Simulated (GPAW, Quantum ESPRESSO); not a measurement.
# O K ELNES/XANES of NaHO (Cmcm) from DFT, part 2 of 6

Aim: the O K edge of NaHO (Cmcm) by two routes, a Lanczos recursion (XSpectra) and a sum over empty bands (GPAW), to see which features are robust.

Quantum ESPRESSO 7.5 and GPAW 26.7.0; core-hole supercells, plane-wave PAW LDA.

So far. Step 2 (The field without a hole (Quantum ESPRESSO)): The mesh shows a gap of 2.89 eV, so the hole is first treated in a charged cell, without the excited electron. Step 3 (Spectrum without a core hole, O atom 3 (Quantum …): Main maxima below 24 eV (height): 3.1 eV (0.89), 6.4 eV (1.85), 7.6 eV (2.00), 13.7 eV (1.40), 15.0 eV (1.17), 18.6 eV (1.23) and 21.1 eV (1.09). A K edge sees empty p states on the absorber.

## (6) The atom with a core hole (Quantum ESPRESSO)

Level of this step: all-electron atom with a core hole and its PAW potential, LDA, scalar-relativistic (Quantum ESPRESSO).

The frozen core must hold the hole, so the absorber gets a data set of its own.

Contents of O.lda-n-kjpaw-1sch.ld1.in:

```
&input
   title='O', zed=8., rel=1, iswitch=3, dft='PZ',
   config='1s1 2s2 2p5'
/
&inputp
   file_pseudopw='O.lda-n-kjpaw-1sch.UPF', author='',
   lpaw=.true.,
   pseudotype=3,
   lloc=-1,
   rcloc=1.1,
   which_augfun='PSQ',
   rmatch_augfun_nc=.true.,
   nlcc=.true.,
   new_core_ps=.true.,
   rcore=0.7,
   tm=.true.,
   zval=7,
   lgipaw_reconstruction=.true., use_paw_as_gipaw=.true.
/
4
2S  1  0  2.00  0.00  1.00  1.30  0.0
2S  1  0  0.00  1.00  1.00  1.30  0.0
2P  2  1  5.00  0.00  0.90  1.35  0.0
2P  2  1  0.00  0.05  0.90  1.35  0.0
```

The run is started by

```bash
> ld1.x < O.lda-n-kjpaw-1sch.ld1.in > O.lda-n-kjpaw-1sch.ld1.out
```

Output:

```text
     [... banner and references ...]
PAW data will be used for GIPAW calculation
     --------------------------- All-electron run ----------------------------

     O
     scalar relativistic calculation

     atomic number is  8.00
     dft =PZ   lsd =0 sic =0 latt =0  beta=0.20 tr2=1.0E-14
     Exchange-correlation= PZ
                           (   1   1   0   0   0   0   0)
     mesh =1095 r(mesh) =  99.04343 a.u. xmin = -7.00 dx = 0.01250
     1 Ry =  13.60569312 eV, c = 137.03599908

     n l     nl                  e(Ry)          e(Ha)          e(eV)
     1 0     1S 1( 1.00)       -41.9355       -20.9678      -570.5619
     2 0     2S 1( 2.00)        -1.9275        -0.9637       -26.2246
     2 1     2P 1( 5.00)        -0.8665        -0.4332       -11.7888

     final scf error:  4.0E-15 reached in  24 iterations

     Etot =    -110.050736 Ry,     -55.025368 Ha,   -1497.316544 eV

     Ekin =     109.503055 Ry,      54.751527 Ha,    1489.864957 eV
     Encl =    -270.735536 Ry,    -135.367768 Ha,   -3683.544616 eV
     Eh   =      63.959833 Ry,      31.979916 Ha,     870.217855 eV
     Exc  =     -12.778088 Ry,      -6.389044 Ha,    -173.854739 eV

     normalization and overlap integrals

     s(1S/1S) =  1.000000  <r> =   0.1934  <r2> =    0.0503  r(max) =   0.1266
     s(1S/2S) = -0.000240
     s(2S/2S) =  1.000000  <r> =   1.0741  <r2> =    1.4086  r(max) =   0.8151
     s(2P/2P) =  1.000000  <r> =   1.0981  <r2> =    1.6070  r(max) =   0.7104

     ------------------------ End of All-electron run ------------------------

     --------------------- Generating PAW atomic setup --------------------

      Generating local potential from pseudized AE potential:
      Matching radius rcloc =   1.1000

[...]
(   1   1   0   0   0   0   0)
     mesh =1095 r(mesh) =  99.04343 a.u. xmin = -7.00 dx = 0.01250
     1 Ry =  13.60569312 eV, c = 137.03599908

     n l     nl                  e(Ry)          e(Ha)          e(eV)
[...]
final scf error:  4.0E-15 reached in  24 iterations

     Etot =    -110.050736 Ry,     -55.025368 Ha,   -1497.316544 eV

     Ekin =     109.503055 Ry,      54.751527 Ha,    1489.864957 eV
     Encl =    -270.735536 Ry,    -135.367768 Ha,   -3683.544616 eV
     Eh   =      63.959833 Ry,      31.979916 Ha,     870.217855 eV
     Exc  =     -12.778088 Ry,      -6.389044 Ha,    -173.854739 eV

     normalization and overlap integrals

     s(1S/1S) =  1.000000  <r> =   0.1934  <r2> =    0.0503  r(max) =   0.1266
     s(1S/2S) = -0.000240
     s(2S/2S) =  1.000000  <r> =   1.0741  <r2> =    1.4086  r(max) =   0.8151
     s(2P/2P) =  1.000000  <r> =   1.0981  <r2> =    1.6070  r(max) =   0.7104

     ------------------------ End of All-electron run ------------------------

     ---------------------- Testing the pseudopotential ----------------------

     O
     scalar relativistic calculation

     atomic number is  8.00   valence charge is  7.00
     dft = SLA  PZ   NOGX NOGC   lsd =0 sic =0 latt =0  beta=0.20 tr2=1.0E-14
     mesh =1095 r(mesh) =  99.04343 xmin = -7.00 dx = 0.01250

     n l     nl             e AE (Ry)        e PS (Ry)    De AE-PS (Ry)
     1 0     2S   1( 2.00)       -1.92747       -1.92748        0.00000
     2 1     2P   1( 5.00)       -0.86646       -0.86647        0.00001

     eps = 5.7E-18  iter =  4

     Etot =    -110.050736 Ry,     -55.025368 Ha,   -1497.316544 eV
     Etotps =   -50.907907 Ry,     -25.453954 Ha,    -692.637362 eV

     Ekin =      48.297585 Ry,      24.148792 Ha,     657.122117 eV
     Encl =    -128.150435 Ry,     -64.075217 Ha,   -1743.575486 eV
     Ehrt =      41.723026 Ry,      20.861513 Ha,     567.670689 eV
     Ecxc =     -12.778083 Ry,      -6.389042 Ha,    -173.854681 eV
     (Ecc =      -0.066544 Ry,      -0.033272 Ha,      -0.905381 eV)

     ---------------------- End of pseudopotential test ----------------------
```

Run time: 0.64 s. Hardware: 1 MPI rank of Arm Neoverse V1, shared host; peak memory 0.12 GiB.

Removing the core electron and adding it to the valence shell costs the free atom 530.6 eV.

## (7) Supercell with FCH, O atom 3 (Quantum ESPRESSO)

The holes are 6.6 Å apart. The excited electron is left out and a uniform background balances the charge.

Contents of scf.in:

```
&control
   calculation='scf', prefix='x', pseudo_dir='../pp', outdir='tmp', tprnfor=.true.
/
&system
   ibrav=0, nat=24, ntyp=4, nbnd=68
   ecutwfc=62, ecutrho=360
   occupations='fixed'
   tot_charge=1
/
&electrons
   conv_thr=2.4e-07, electron_maxstep=120
   mixing_beta=0.5
/
ATOMIC_SPECIES
Na 1.0 Na.lda-spnl-kjpaw.UPF
O0 1.0 O.lda-n-kjpaw-1sch.UPF
O 1.0 O.lda-n-kjpaw.UPF
H 1.0 H.lda-n-kjpaw.UPF
CELL_PARAMETERS angstrom
  1.68429369 -5.45125842 3.35314460
  1.68429369 5.45125842 3.35314460
  -6.73717477 0.00000000 0.00000000
ATOMIC_POSITIONS crystal
Na   0.28568900 0.96431100 0.81250000
Na   0.78568900 0.46431100 0.06250000
Na   0.28568900 0.96431100 0.31250000
Na   0.78568900 0.46431100 0.56250000
Na   0.21431100 0.53568900 0.93750000
Na   0.71431100 0.03568900 0.18750000
Na   0.21431100 0.53568900 0.43750000
Na   0.71431100 0.03568900 0.68750000
O0   0.00547435 0.74452565 0.93750000
O    0.50547435 0.24452565 0.18750000
O    0.00547435 0.74452565 0.43750000
O    0.50547435 0.24452565 0.68750000
O    0.49452565 0.75547435 0.81250000
O    0.99452565 0.25547435 0.06250000
O    0.49452565 0.75547435 0.31250000
O    0.99452565 0.25547435 0.56250000
H    0.58304366 0.66695634 0.81250000
H    0.08304366 0.16695634 0.06250000
H    0.58304366 0.66695634 0.31250000
H    0.08304366 0.16695634 0.56250000
H    0.91695634 0.83304366 0.93750000
H    0.41695634 0.33304366 0.18750000
H    0.91695634 0.83304366 0.43750000
H    0.41695634 0.33304366 0.68750000
K_POINTS automatic
3 3 3 0 0 0
```

The run is started by

```bash
> OMP_NUM_THREADS=1 mpirun --oversubscribe --bind-to none -np 4 pw.x -nk 4 -in scf.in > scf.out
```

Output:

```text
     [... banner and references ...]
[banner, memory and clock lines left out]
G-vector sticks info

     bravais-lattice index     =            0
     lattice parameter (alat)  =      12.5060  a.u.
     unit-cell volume          =    1662.0859 (a.u.)^3
     number of atoms/cell      =           24
     number of atomic types    =            4
     number of electrons       =       128.00
     number of Kohn-Sham states=           68
     kinetic-energy cutoff     =      62.0000  Ry
     charge density cutoff     =     360.0000  Ry
     scf convergence threshold =      2.4E-07
     mixing beta               =       0.5000
     number of iterations used =            8  plain     mixing
     Exchange-correlation= SLA  PZ   NOGX NOGC
                           (   1   1   0   0   0   0   0)

     celldm(1)=  12.506025  celldm(2)=   0.000000  celldm(3)=   0.000000
     celldm(4)=   0.000000  celldm(5)=   0.000000  celldm(6)=   0.000000

     crystal axes: (cart. coord. in units of alat)
               a(1) = (   0.254506  -0.823714   0.506678 )
               a(2) = (   0.254506   0.823714   0.506678 )
               a(3) = (  -1.018023   0.000000   0.000000 )

     reciprocal axes: (cart. coord. in units 2 pi/alat)
               b(1) = (  0.000000 -0.607007  0.986820 )
               b(2) = (  0.000000  0.607007  0.986820 )
               b(3) = ( -0.982296  0.000000  0.493410 )

     PseudoPot. #1 for Na:     Pseudo is Projector augmented-wave + core cor, Zval =  9.0

     ../pp/O.lda-n-kjpaw-1sch.UPF
     Pseudo is Projector augmented-wave + core cor, Zval =  7.0
     Shape of augmentation charge: PSQ
     Using radial grid of 1095 points,  4 beta functions with:
                l(1) =   0
[...]
total energy              =   -1209.01944975 Ry
     estimated scf accuracy    <       0.00000037 Ry

     iteration # 16     ecut=    62.00 Ry     beta= 0.50
     Davidson diagonalization with overlap
     ethr =  2.88E-10,  avg # of iterations =  2.1

     End of self-consistent calculation

          k = 0.0000 0.0000 0.0000 ( 13701 PWs)   bands (ev):

   -46.8513 -46.8491 -46.8077 -46.7607 -46.7593 -46.0766 -46.0734 -46.0515
   -22.0929 -19.4510 -19.4362 -19.4193 -19.4048 -19.3806 -19.3569 -19.3508
   -19.3424 -19.3180 -19.2910 -19.2897 -19.2765 -19.2397 -19.2273 -19.2170
[...]
-2.0018  -1.7359   0.2300   0.2515   0.3167   0.5872   0.6899   0.7562
     1.0565   1.0938   1.2331   1.3260   1.7027   1.7237   1.7936   1.8348
     4.0811   6.9601   7.7315   8.1735

     [... bands of 13 further k-points ...]

     highest occupied, lowest unoccupied level (ev):     1.8810    4.0811

!    total energy              =   -1209.01944979 Ry
     total all-electron energy =     -3755.600168 Ry
     estimated scf accuracy    <       0.00000003 Ry

     The total energy is the sum of the following terms:
     one-electron contribution =    -702.84375174 Ry
     hartree contribution      =     409.86099543 Ry
     xc contribution           =    -180.93948267 Ry
     ewald contribution        =    -557.95139965 Ry
     one-center paw contrib.   =    -177.14581116 Ry

     convergence has been achieved in  16 iterations

     Forces acting on atoms (cartesian axes, Ry/au):

     atom    1 type  1   force =     0.02122713   -0.00602040    0.02401308
     atom    2 type  1   force =    -0.02123087   -0.00602081   -0.02401404
     atom    3 type  1   force =    -0.02122189   -0.00921807    0.02447645
[...]
atom   23 type  4   force =     0.00000046    0.03236001   -0.00000071
     atom   24 type  4   force =     0.00006073    0.02913619   -0.00395620

     Total force =     0.136787     Total SCF correction =     0.000383

     XML data file, charge density, pseudopotentials, collected wavefunctions
```

Elapsed: 2.2 min, on 4 MPI ranks; peak memory 0.31 GiB; 8.8 min of CPU time.

Energy with the hole: -51097.543 eV, cores included.

(Continued in part 3 of 6.)

[Banner, clock and machine lines of the logs are left out without a mark of their own.]

[Logs are printed without paths, hosts, clocks, repeated set-up lines and the standing remarks that a program may print on its own settings, such as how far it seeks lower states.]

[Hosts, paths, dates, database ids (printed as entryN), source tags and the programs' standing remarks are cut or masked in the printed files.]

[Lists of maxima count a maximum above −3 eV only where it reaches 4 % of the highest in the window and stands out from its surroundings by 2 % of it (1.5 % where it reaches 55 %); shoulders and weaker maxima are passed over, and of the rest the first, up to two pre-edge ones and the few strongest are named.]
